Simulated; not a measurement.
# Angle-resolved view of the (111) face of CsCl-type BaZn (slab Ba6Zn5), part 2 of 4

How far below the vacuum do the levels of the (111) face of CsCl-type BaZn (slab Ba6Zn5) lie, and where along the normal do they sit?

DFT, PBEsol, plane-wave PAW, default files, scalar-relativistic (the session's first sound run).

So far, work function, upper face (eV): step 3 (relaxing the atoms) 2.28.

## Step 4: Bands by layer (continued)

A(k,E), top over k along the path and E. Zero: Fermi level.

Ten even steps from '0' (0.14 eV⁻¹) to '9' (5.76 eV⁻¹), each cell a mean:
```
444433333333333333333444444444
444444432211111223334444444444
333443221111111112234444444333
333333343333443333333322222333
333222223333333433222333333333
222222211222222211223333332222
112223322222222222222110111111
111111122222222222111000001111
000000000000000000000000000000
000000000000000000000000000000
000000000000000000000000000000
000000000000000000000000000000
111111100000000000111111111111
111111100000000000011122221111
000000000000000000000000000000
000000000000000000000000000000
000000000000000000000000000000
000000000000000000000000000000
000000000000000000000000000000
444444444444444444444444444444
999999999999999999999999999999
111111111111111111111111111111
```
Columns: k along the path (Å⁻¹) from 0 to 1.72; rows upwards: E (eV) from -7.7 to 2.55.

A(k,E), middle over k along the path and E. Zero: Fermi level.

Ten even steps from '0' (0.2 eV⁻¹) to '9' (14.3 eV⁻¹), each cell a mean:
```
111111111111111111111111111111
222222211100000111122111112222
111111100000000000011112221111
111111111111111111111111111111
000000111112222111111111111000
000111001111111111111111111100
011111111100000111111000001110
111100001111111111000000000011
000000000000000000000000000000
000000000000000000000000000000
000000000000000000000000000000
000000000000000000000000000000
111000000000000000000000000111
111110000000000000001111111111
000000000000000000000000000000
000000000000000000000000000000
000000000000000000000000000000
000000000000000000000000000000
000000000001111000000000000000
555555555555555555555555555555
999999999999999999999999999999
111111111111111111111111111111
```
Columns: k along the path (Å⁻¹) from 0 to 1.72; rows upwards: E (eV) from -7.7 to 2.55.

Peaks of A(k,E) at the labelled points: for each region the eleven nearest the zero at most, each over 6 % of that point's highest, and the highest may be left out; weight and spread sum the levels within three half widths or 0.3 eV, so near peaks share levels. Peaks of the spectral function, the first 40 of 66 rows:

```
point  weight on  E (eV)  A (1/eV)  weight near the peak  rms spread of levels (eV)
    K      total   -6.92     37.74                    25                      0.048
    K      total   -3.56     6.965                     5                      0.088
    K      total   -0.82     6.088                     4                      0.093
    K      total   -0.16     4.669                     4                      0.392
    K      total     0.5     7.118                     7                      0.252
    K      total    0.98     6.902                     9                       0.41
    K      total    1.86     9.799                     9                      0.222
    K      total     2.6     10.46                     9                      0.225
    K        top   -6.94     8.297                 5.301                      0.029
    K        top   -3.54      1.73                 1.293                      0.096
    K        top    -0.8     1.475                 0.972                      0.107
    K        top   -0.14     1.511                 1.365                      0.401
    K        top    0.52     2.713                 2.558                      0.242
    K        top    0.98     2.275                 3.338                      0.419
    K        top    2.12     2.785                 4.819                      0.413
    K        top     2.6     3.781                 3.182                      0.219
    K     middle    -6.9      21.6                 14.39                       0.05
    K     middle   -3.56     3.505                 2.412                      0.077
    K     middle   -0.84     3.149                 2.053                      0.078
    K     middle   -0.16     1.643                 1.267                      0.372
    K     middle    0.48     1.691                 1.873                      0.266
    K     middle       1     2.339                 2.015                      0.348
    K     middle    1.86     4.558                   3.7                      0.181
    K     middle    2.58     2.717                 2.432                      0.235
    Γ      total    -6.9     37.34                    25                      0.053
    Γ      total   -5.14     2.383                     2                      0.284
    Γ      total   -4.58     2.274                     2                      0.284
    Γ      total    -1.1     5.592                     5                      0.223
    Γ      total   -0.66     4.906                     6                      0.331
    Γ      total     0.2     6.738                     8                      0.337
    Γ      total     0.8     10.24                     8                      0.196
    Γ      total    1.52     4.617                     3                      0.274
    Γ        top   -4.58      0.73                 0.554                       0.27
    Γ        top    -3.8     0.588                 0.275                          0
    Γ        top   -3.16     0.551                 0.247                          0
    Γ        top   -2.56     0.534                 0.246                          0
    Γ        top   -1.08     1.403                 1.407                      0.221
    Γ        top   -0.66     1.644                  1.84                      0.335
    Γ        top    -0.2     1.408                 2.111                      0.381
    Γ        top    0.22     2.082                 2.775                       0.38
```

The DOS has structure finer than the step of the table below, so its rows give means over 2 eV, whole bins alone (the curve runs from -30.0 to 2.33 eV). Peaks (eV: height): total -28.1: 26.9, -14.3: 42.3, -13.6: 34.5, -6.9: 157; Zn 3d -6.9: 157; Ba 5d* 0.6: 7.57, 2.2: 10.6; Zn 4s -3.6: 11.6; Ba 6s -4.4: 1.35, -3.9: 1.41, -1.3: 2.71, -0.8: 5.02.

* holds the states left over by the projection beside any projected weight of its own, shared among the starred shells. The DOS by E, zero at the Fermi level; means over each step; 7 of 9 lines; values in states/eV/cell:

| E (eV) | total | Zn 3d | Ba 5d* | Zn 4s | Ba 6s | Zn 4p* | Ba 5p |
| --- | --- | --- | --- | --- | --- | --- | --- |
| -28 | 4.48 | 0.00113 | 0 | 0.0166 | 0.0756 | 0 | 7.5e-4 |
| -26 | 0 | 0 | 0 | 0 | 0 | 0 | 0 |
| -24 | 0 | 0 | 0 | 0 | 0 | 0 | 0 |
| -22 | 0 | 0 | 0 | 0 | 0 | 0 | 0 |
| -20 | 0 | 0 | 0 | 0 | 0 | 0 | 0 |
| -18 | 0 | 0 | 0 | 0 | 0 | 0 | 0 |
| -16 | 0 | 0 | 0 | 0 | 0 | 0 | 0 |
| -14 | 17.2 | 0.0229 | 0 | 0.106 | 0.108 | 0 | 17.0 |
| -12 | 0.762 | 0.00125 | 0 | 3.6e-4 | 0.00235 | 0 | 0.757 |
| -10 | 0 | 0 | 0 | 0 | 0 | 0 | 0 |
| -8 | 6.37 | 6.35 | 0.00328 | 0.00226 | 0.00460 | 0.00273 | 0 |
| -6 | 18.7 | 18.6 | 0.00889 | 0.0329 | 0.0469 | 0.00741 | 0 |
| -4 | 4.75 | 0.0125 | 0.104 | 3.59 | 0.801 | 0.0870 | 0 |
| -2 | 1.06 | 0.00120 | 0.154 | 0.197 | 0.576 | 0.128 | 0 |
| 0 | 11.0 | 0.0127 | 4.39 | 0.421 | 2.50 | 3.66 | 0 |

This run's widths, added to any smearing of the DOS itself: Gaussian 0.45 eV, Lorentzian 0.1 eV plus 0.08 an eV of depth. Table of intensity by binding energy, zero at the Fermi level; values in % of the maximum within 13 eV:

```csv
binding energy (eV),21.2 eV,60 eV,100 eV,1486.7 eV,8047.8 eV
0,42.3,1.35,0.531,4.20,6.51
2,2.11,0.695,0.633,1.26,2.08
4,4.45,2.36,2.12,6.21,14.4
6,17.6,17.2,17.3,18.0,4.25
8,12.3,12.5,12.4,13.0,4.20
10,1.50,1.75,1.57,3.49,5.80
12,-,1.71,0.935,10.6,27.7
14,-,7.69,2.54,45.0,119
16,-,1.20,0.482,5.74,14.9
18,-,0.380,0.204,1.76,4.70
20,-,0.216,0.137,1.02,3.00
22,-,0.163,0.117,0.896,3.07
24,-,0.166,0.133,1.22,4.85
26,-,0.285,0.254,2.96,13.0
28,-,0.941,0.879,11.2,50.5
```

Maxima picked by a test of local sharpness, so broad peaks and shoulders can be missing; peaks within 0.45 eV of a curve's cut are left out. Valence peaks, by row:

```csv
photon energy (eV),binding energy (eV),height (% of the maximum within 13 eV),main shell,its share (%)
21.2,6.9,100,Zn 3d,99.48
21.2,3.5,6.812,Ba 5d*,59.81
21.2,0.35,70.5,Ba 5d*,94.05
60,14.15,7.863,Ba 5p,95.87
60,6.9,100,Zn 3d,99.89
100,6.9,100,Zn 3d,99.96
1487,28.35,11.74,Ba 5s,98.42
1487,13.55,49.66,Ba 5p,98.82
1487,6.9,100,Zn 3d,99.26
1487,3.55,8.762,Zn 4s,75.23
1487,0.4,7.007,Ba 5d*,54
8048,28.3,52.8,Ba 5s,99.14
8048,13.5,133.9,Ba 5p,99.32
8048,6.9,15.77,Zn 3d,86.97
8048,3.55,23.13,Zn 4s,88.75
8048,0.5,11.84,Ba 6s,54.31
```

From the Fermi level. Table of planar mean, electrostatic potential by z:

z (Å), planar mean, electrostatic potential (eV) and a bar from the least value:
```
      0.0       2.28 ##############################
      0.5       2.28 ##############################
      1.0       2.28 ##############################
      1.5       2.28 ##############################
      2.0       2.28 ##############################
      2.5       2.27 ##############################
      3.0       2.26 ##############################
      3.5       2.23 ##############################
      4.0       2.15 #############################
      4.5       1.99 #############################
      5.0       1.63 ###########################
      5.5       0.72 ########################
      6.0      -1.82 ##############
      6.5      -3.95 #####
      7.0      -4.30 ####
      7.5      -4.14 ####
      8.0      -3.79 ######
      8.5      -4.07 ####
      9.0      -4.17 ####
      9.5      -5.15 
     10.0      -4.78 ##
     10.5      -4.43 ###
     11.0      -4.04 #####
     11.5      -3.94 #####
     12.0      -3.99 #####
     12.5      -3.76 ######
     13.0      -4.06 #####
     13.5      -4.00 #####
     14.0      -4.23 ####
     14.5      -4.46 ###
     15.0      -5.18 
     15.5      -4.69 ##
     16.0      -4.00 #####
     16.5      -4.00 #####
     17.0      -3.83 #####
     17.5      -4.32 ###
     18.0      -4.32 ###
     18.5      -3.20 ########
     19.0      -0.50 ###################
     19.5       1.25 ##########################
     20.0       1.83 ############################
     20.5       2.08 #############################
     21.0       2.19 ##############################
     21.5       2.24 ##############################
     22.0       2.26 ##############################
     22.5       2.27 ##############################
     23.0       2.28 ##############################
     23.5       2.28 ##############################
     24.0       2.28 ##############################
     24.5       2.28 ##############################
```

Shapes are the site's partial DOS without matrix elements, which overweights lines from ligand s bands. Table of intensity, Zn L-alpha by emission energy less the core level's binding energy, zero at the Fermi level; read off at these points:

```
emission energy less the core level's binding energy (eV)  intensity, Zn L-alpha (% of the unpolarised maximum)
                                                    -29.0                                                0.0948
                                                    -28.0                                                 0.104
                                                    -27.0                                                 0.114
                                                    -26.0                                                 0.125
                                                    -25.0                                                 0.139
                                                    -24.0                                                 0.155
                                                    -23.0                                                 0.175
                                                    -22.0                                                 0.199
                                                    -21.0                                                 0.229
                                                    -20.0                                                 0.265
                                                    -19.0                                                 0.311
                                                    -18.0                                                 0.370
                                                    -17.0                                                 0.449
                                                    -16.0                                                 0.557
                                                    -15.0                                                 0.716
                                                    -14.0                                                 0.956
                                                    -13.0                                                  1.28
                                                    -12.0                                                  1.77
                                                    -11.0                                                  2.71
                                                    -10.0                                                  4.75
                                                     -9.0                                                  10.4
                                                     -8.0                                                  34.5
                                                     -7.0                                                  98.7
                                                     -6.9                                                  99.7
                                                     -6.0                                                  44.8
                                                     -5.0                                                  12.4
                                                     -4.0                                                  5.39
                                                     -3.0                                                  3.00
                                                     -2.0                                                  1.89
                                                     -1.0                                                  1.32
                                                      0.0                                                 0.975
                                                      1.0                                                 0.727
```

Sums over each group's atoms; left-over states aren't shared out by site. Site centres, by row:

```csv
group,element,shell,occupied states,centre of occupied part (eV),centre up to the window's top (eV)
layer 1,Ba,5s,1.979,-29.09,-29.09
layer 1,Ba,6s,1.15,-1.823,-0.8272
layer 1,Ba,5p,5.953,-14.26,-14.26
layer 1,Ba,6p,0.03799,-3.511,-3.076
layer 2,Zn,4s,1.696,-3.769,-3.46
layer 2,Zn,3d,9.991,-6.944,-6.941
layer 3,Ba,5s,1.957,-28.11,-28.11
layer 3,Ba,6s,1.219,-2.899,-2.102
layer 3,Ba,5p,5.896,-13.4,-13.4
layer 3,Ba,6p,0.08877,-3.56,-3.142
middle,Ba,5s,3.908,-28.1,-28.1
middle,Ba,6s,2.457,-2.973,-2.145
middle,Ba,5p,11.78,-13.38,-13.38
middle,Ba,6p,0.1856,-3.622,-3.284
middle,Zn,4s,1.665,-3.858,-3.522
middle,Zn,3d,9.99,-6.953,-6.95
other layers,Zn,4s,5.062,-3.764,-3.46
other layers,Zn,3d,29.97,-6.89,-6.886
other layers,Ba,5s,3.936,-28.6,-28.6
other layers,Ba,6s,2.369,-2.376,-1.427
other layers,Ba,5p,11.85,-13.83,-13.83
other layers,Ba,6p,0.1268,-3.545,-3.122
```

The spectra weight each projected shell by its atomic cross section (Dirac–Hartree–Slater) and angular factor, for unpolarised light with the analyser at 90° from the beam. Broadening, on top of any smearing of the DOS itself: a Gaussian of 0.45 eV and a Lorentzian of 0.1 eV plus 0.08 times the binding energy (full widths), Fermi edge at 77 K. Each atom is damped by exp[−depth/(λ cos θ)], θ = 60° from the normal, λ from the universal curve. Curves are cut 10 eV under the photon energy, above any shell that the free atom's threshold puts out of reach, or at the lower edge of the window: 11.2 eV at 21.2 eV, 30 eV at 60 eV, 30 eV at 100 eV, 30 eV at 1486.7 eV and 30 eV at 8047.8 eV. A star in tables and legends marks shells that hold the states left over by the projection (5.6 % of the filled ones), a stand-in for orbitals that the files don't project on. Dipole terms alone, which is rough above 3 keV; no background, satellites or final-state effects.

Share of each shell in the spectrum's area (%), by photon energy:

| shell | 21.2 eV | 60 eV | 100 eV | 1486.7 eV | 8047.8 eV |
| --- | --- | --- | --- | --- | --- |
| Ba 5s | 0.0 | 2.2 | 2.2 | 11.8 | 28.9 |
| Ba 6s | 0.6 | 0.3 | 0.2 | 0.8 | 2.1 |
| Ba 5p | 0.0 | 12.5 | 4.3 | 41.8 | 60.3 |
| Zn 4s | 0.7 | 0.9 | 0.7 | 3.0 | 5.1 |
| Zn 3d | 61.0 | 83.1 | 92.5 | 40.9 | 3.0 |
| Ba 5d* | 36.0 | 1.0 | 0.1 | 1.4 | 0.5 |
| Zn 4p* | 1.6 | 0.0 | 0.0 | 0.2 | 0.1 |

Cross sections used, in Mb an electron:

```csv
shell,21.2 eV,60 eV,100 eV,1486.7 eV,8047.8 eV
Ba 5s,-,0.072,0.064,0.0014,5.8e-5
Ba 6s,0.019,0.014,0.0079,1.3e-4,5.2e-6
Ba 5p,-,0.13,0.047,0.0014,3.4e-5
Zn 4s,0.018,0.040,0.026,4.0e-4,1.1e-5
Zn 3d,0.39,0.93,0.78,0.0011,1.5e-6
Ba 5d*,2.4,0.075,0.0080,4.6e-4,2.9e-6
Zn 4p*,0.12,0.0055,0.0045,9.7e-5,8.4e-7
```

Regions along c: top from 15.2 to 22.1 Å, middle from 9.6 to 15.2 Å.

States with weight above 0.08 nearest the zero at K of the zone, within the window kept, -7.0 to 2.6 eV (levels that the program groups as degenerate share a row):

```
E (eV)  weight, total  weight, top  weight, middle
 -0.99           1.00         0.30            0.41
 -0.83           2.00         0.32            1.37
 -0.73           1.00         0.36            0.28
 -0.16           2.00         0.65            0.69
  0.38           1.00         0.35            0.29
  0.49           2.00         0.78            0.43
  0.61           1.00         0.47            0.05
  0.98           2.00         0.68            0.63
  1.01           1.00         0.27            0.47
  1.53           2.00         0.78            0.43
```

States with weight above 0.08 nearest the zero at Γ of the zone, within the window kept, -7.0 to 2.6 eV (levels that the program groups as degenerate share a row):

```
E (eV)  weight, total  weight, top  weight, middle
 -1.14           2.00         0.36            1.27
 -1.05           1.00         0.33            0.35
 -0.66           2.00         0.72            0.56
 -0.23           1.00         0.43            0.12
  0.16           2.00         0.55            0.89
  0.26           1.00         0.41            0.15
  0.58           2.00         0.25            1.50
  0.79           2.00         0.82            0.36
  0.82           1.00         0.31            0.34
  0.86           2.00         0.78            0.45
```

The largest force component on a free atom is 0.011 eV/Å, so the atoms are at rest for these settings too. At the Fermi level the DOS is 10.92 states/eV a cell.

Cost of the run (SCF, states at listed k-points and DOS, PBEsol, Ba6Zn5, 11 atoms, k-mesh 6×6×1, cutoff 420 eV): 56 s of wall time on 4 threads of Arm Neoverse V1, shared host.

(Part 2 of 4 ends here.)

[Logs are printed without paths, hosts, clocks, repeated set-up lines and the standing remarks that a program may print on its own settings, such as how far it seeks lower states.]

[Hosts, paths, dates, database ids (printed as entryN), source tags and the programs' standing remarks are cut or masked in the printed files.]

[Maps of the electrostatic potential energy from the program leave out the sawtooth potential of an applied field or a dipole correction, so their vacuum need not be flat; work functions include it.]
